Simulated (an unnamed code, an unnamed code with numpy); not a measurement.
# SnO2 (Cassiterite): deformation potentials from strained cells, part 2 of 2

Aim: how do the band edges of SnO2 (Cassiterite) move and split under small strains? The cell was relaxed beforehand at this level; its volume lies 2.1 % over that of the starting entry.

unnamed code; DFT PBEsol, scalar-relativistic, plane waves, PAW; PAW set soft_1.

So far. Step 5 (Strained cell: uniform, -0.5 %): The pressure is 3.02 GPa.

## (9) Strained cell: along z, -0.5 %

The opposite sign, so that central differences cancel the even orders.

The cell differs from the one that the last finished run ended in (c 3.227 → 3.195 Å).

The input, input.yaml:

```yaml
crystal:
  lattice:
    - [4.7687023454, 0.0, 0.0]
    - [0.0, 4.7687023454, 0.0]
    - [0.0, 0.0, 3.1952200109]
  atoms:
    - { symbol: Sn, position: [0.0, 0.0, 0.0] }
    - { symbol: Sn, position: [0.5, 0.5, 0.5] }
    - { symbol: O, position: [0.3062982697, 0.3062982697, 0.0] }
    - { symbol: O, position: [0.1937017303, 0.8062982697, 0.5] }
    - { symbol: O, position: [0.6937017303, 0.6937017303, 0.0] }
    - { symbol: O, position: [0.8062982697, 0.1937017303, 0.5] }
kpoints:
  mp_grid: { grid: [4, 4, 6] }
hamiltonian:
  xc: pbesol
  pseudopotentials: { kind: paw, paw: { folder: soft_1 }, xc_functional: pbe }
scf:
  occupations: { method: gaussian, width: 0.01 }
  n_extra_bands: 8
output:
  forces: true
  stress: true
  eigenvalues: true
  eigenstates: { kpoints: [[0.0, 0.0, 0.0], [0.0, 0.0, 0.0]] }
  write_potential: true
  volumetric_format: npy
basis:
  ecutwfc: 600.0
relax:
  adjacent_minimum: "off"
  f_tol: 0.002
  max_steps: 30
```

Run with:

```
> dft run input.yaml --threads 4 --pin off --max-ram 16384MiB --backend cpu --events-out ev --progress --plain --runs-dir out
```

Numbers of over 12 decimals in the logs are rounded to 6 here.

The log of the run:

```text
[...]
Crystal: 6 atoms, lattice volume = 72.661 Å³
Basis set: ecut = 600 eV, 2441 PW (Γ), exchange–correlation on 80×80×54 points (8 copies of the dense FFT grid, shifted against one another)
Bands: 34, of which v1, the nominal top of the filled ones, is band 26 counted from 1 (25 counted from 0)
Symmetry: 16 space group operations
[...]
--- Relaxed structure (3 steps of the walk, 3 accepted, 0 SCFs on fresh bases) ---
  F+E_penalty+E_count = -14143.24841031 eV   max|allowed force component| = 2.030e-6 eV/Å
  atoms:
    - { symbol: Sn, position: [0, 0, 0.0] }
    - { symbol: Sn, position: [0.5, 0.5, 0.5] }
    - { symbol: O, position: [0.306076, 0.306076, 0.0] }
    - { symbol: O, position: [0.193924, 0.806076, 0.5] }
    - { symbol: O, position: [0.693924, 0.693924, 0.0] }
    - { symbol: O, position: [0.806076, 0.193924, 0.5] }
[key lines of the parts left out:]
SCF converged after 4 iterations
Free energy (F): -14143.248410 eV
Fermi energy:    9.698527 eV
P = ⅓ Tr σ = 1.1447 GPa (11.447 kbar)
```

Elapsed: 4.6 s, on 4 threads of Arm Neoverse V1, shared host; peak memory 0.46 GiB.

From the run's Fermi level; bands 1 to 26 are filled. Levels at the listed points:

| k1 | k2 | k3 | band 24 (eV) | band 25 (eV) | band 26 (eV) | band 27 (eV) | band 28 (eV) | band 29 (eV) |
| --- | --- | --- | --- | --- | --- | --- | --- | --- |
| 0 | 0 | 0 | -1.279 | -1.279 | -0.4965 | 0.4965 | 5.469 | 5.622 |
| 0 | 0 | 0 | -1.279 | -1.279 | -0.4965 | 0.4965 | 5.469 | 5.622 |

## (10) Deformation potentials

Levels of different cells share no zero. Differences between bands need none; single edges are taken against the potential at the nuclei.

This step: DFT PBEsol, scalar-relativistic, plane waves, PAW; PAW set soft_1 (unnamed code with numpy post-processing).

Numbers from this step:

```yaml
modulus_for_uniform_scaling_voigt: 195.2 GPa
conduction_volume_potential: -8.875 eV, from the electrostatic potential at the nuclei
valence_volume_potential: 1.864 eV, from the electrostatic potential at the nuclei
longitudinal_constants: 229.2, 229.2, 404.2 GPa, along x, y and z of the run's Cartesian frame, ions relaxed
effective_acoustic_potentials: 9.99, 1.8 eV, electrons and holes, as the scattering model takes them: the volume part, with a shear part where a uniaxial potential or b and d were obtained; below cubic symmetry the r.m.s. over the strain directions that were run, each counted once
bulk_modulus: 186.4 GPa
volume_deformation_potential_of_the_gap: -10.74 eV, dE_gap/dlnV
pressure_coefficient_of_the_gap: 53.6 meV/GPa
```

Central differences at +-0.005; hydro per unit volume strain; mean over a degenerate set; potential at the nuclei: smooth potential under a Gaussian of 0.2 Å, mean over atoms; neither reference gives absolute potentials. Deformation, by row:

| strain | band | point | kx (Å⁻¹) | ky (Å⁻¹) | kz (Å⁻¹) | dE/d(strain), from the electrostatic potential at the nuclei (eV) | the same from the deepest semicore band (eV) | lowest branch less the mean (eV) | highest branch less the mean (eV) |
| --- | --- | --- | --- | --- | --- | --- | --- | --- | --- |
| hydro | conduction | Γ | 0 | 0 | 0 | -8.875 | - | - | - |
| hydro | valence | Γ | 0 | 0 | 0 | 1.864 | - | - | - |
| xx | conduction | Γ | 0 | 0 | 0 | -7.213 | - | - | - |
| xx | valence | Γ | 0 | 0 | 0 | 1.998 | - | - | - |
| zz | conduction | Γ | 0 | 0 | 0 | -12.15 | - | - | - |
| zz | valence | Γ | 0 | 0 | 0 | 1.584 | - | - | - |

One per cent more volume, by uniform scaling, moves the gap of 0.92 eV by -107 meV.

## (11) Results

```json
{
  "modulus for uniform scaling (Voigt)": "195.2 GPa",
  "conduction volume potential": "-8.875 eV, from the electrostatic potential at the nuclei",
  "valence volume potential": "1.864 eV, from the electrostatic potential at the nuclei",
  "longitudinal constants": "229.2, 229.2, 404.2 GPa, along x, y and z of the run's Cartesian frame, ions relaxed",
  "effective acoustic potentials": "9.99, 1.8 eV, electrons and holes, as the scattering model takes them: the volume part, with a shear part where a uniaxial potential or b and d were obtained; below cubic symmetry the r.m.s. over the strain directions that were run, each counted once",
  "bulk modulus": "186.4 GPa",
  "volume deformation potential of the gap": "-10.74 eV, dE_gap/dlnV",
  "pressure coefficient of the gap": "53.6 meV/GPa"
}
```

The gap changes by -10.74 eV per unit of uniform volume strain, and by 54 meV per GPa of hydrostatic pressure. Uniform shrinking of the cell opens the gap. Differences between bands need no reference. Shifts of a single edge depend on the reference, and the one used here is not absolute. Spin–orbit coupling is left out, which can shift and split bands of the heavier elements. The PAW files were made for PBE, whichever functional acts on the valence electrons. Below cubic symmetry pressure strains the axes unequally, so the pressure coefficient is built from the potentials along the axes and differs from −a/B.

Calculation against experiment:

| quantity | measured | PBEsol |
| --- | --- | --- |
| lattice constant a (Å) | 4.7374 | 4.769 (+0.7 %) |
| lattice constant c (Å) | 3.1864 | 3.211 (+0.8 %) |
| band gap (least gap) (eV) | 3.6 | 0.92 (-2.68 eV) |

Measured values from arxiv:1804.02786 (2018) and pmc:9565917 (2022).

How well it matches: The lattice constant a is off by +0.7 %: good agreement. The lattice constant c is off by +0.8 %: good agreement. The band gap is off by -2.68 eV. Local and semilocal functionals usually give gaps below the measured ones. Spin-orbit coupling, left out here, can change the gap with such heavy elements. Zero-point and thermal motion shift the measured gap. The grades are ours: good and fair within 0.7 and 1.5 % for the lattice constant a and 0.8 and 2 % for the lattice constant c. Zero-point motion and thermal expansion are not in the computed lattice constants. As a rule both would widen the computed cell, so the excess over experiment is if anything larger than shown.

[Launcher and loader lines and one remark on files are left out of these logs.]

[Logs are printed without paths, hosts, clocks, repeated set-up lines and the standing remarks that a program may print on its own settings, such as how far it seeks lower states.]

[Hosts, paths, dates, database ids (printed as entryN), source tags and the programs' standing remarks are cut or masked in the printed files.]
